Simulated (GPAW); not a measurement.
GaAs (F-43m), treated twice.

```xyz
2
Lattice="0.0000 2.8269 2.8269 2.8269 0.0000 2.8269 2.8269 2.8269 0.0000" Properties=species:S:1:pos:R:3 pbc="T T T"
Ga    0.0000    0.0000    0.0000
As    1.4134    1.4134    1.4134
```

The cell and positions come from the Crystallography Open Database and are kept as given unless a step says otherwise.

The first (GPAW, G0W0 on PBE, PAW, 4×4×4 mesh, 143 bands, screening to 125 eV, Godby-Needs plasmon pole) moved the gap on the mesh from 0.59 eV to 1.76 eV.

What gap does the second give (GPAW, G0W0 on PBE, PAW, 4×4×4 mesh, 143 bands, screening to 125 eV, multipole)?

1.75 eV, that is −0.01 eV from the first. These two treatments agree here; that need not hold for other pole counts or grids.

These stock PAW sets were not made for GW; the filled d or f shell of As and Ga lies in the frozen core, which bears on start and correction.

In the G0W0 run levels were corrected at 1 k point alone, so a gap called «on the mesh» is the least over those, and an edge elsewhere would be missed.

Measured cost of this study's runs, whether or not they are used above (GPAW, PBE, GaAs, 2 atoms, k-mesh 4×4×4, cutoff 450 eV), all on 4 MPI ranks of Arm Neoverse V2, shared host:

| run | bands | screening cutoff | frequencies | wall time |
| --- | --- | --- | --- | --- |
| states at fixed density | 153 | – | – | 3.9 s |
| G0W0 | 143 | 125 eV | plasmon pole | 13 s |
| G0W0 | 143 | 125 eV | – | 24 s |

Each time is that of one step. Some steps read the files of earlier runs, which need not all be listed here.

[Paths, hosts, dates, memory and timing lines, banners, echoed tables and standing remarks are left out of the program output.]

[Logs are printed without paths, hosts, clocks, repeated set-up lines and the standing remarks that a program may print on its own settings, such as how far it seeks lower states.]

[Runs of the session that timed out or met a known fault of the program may be left out.]

[Hosts, paths, dates, database ids (printed as entryN), source tags and the programs' standing remarks are cut or masked in the printed files.]
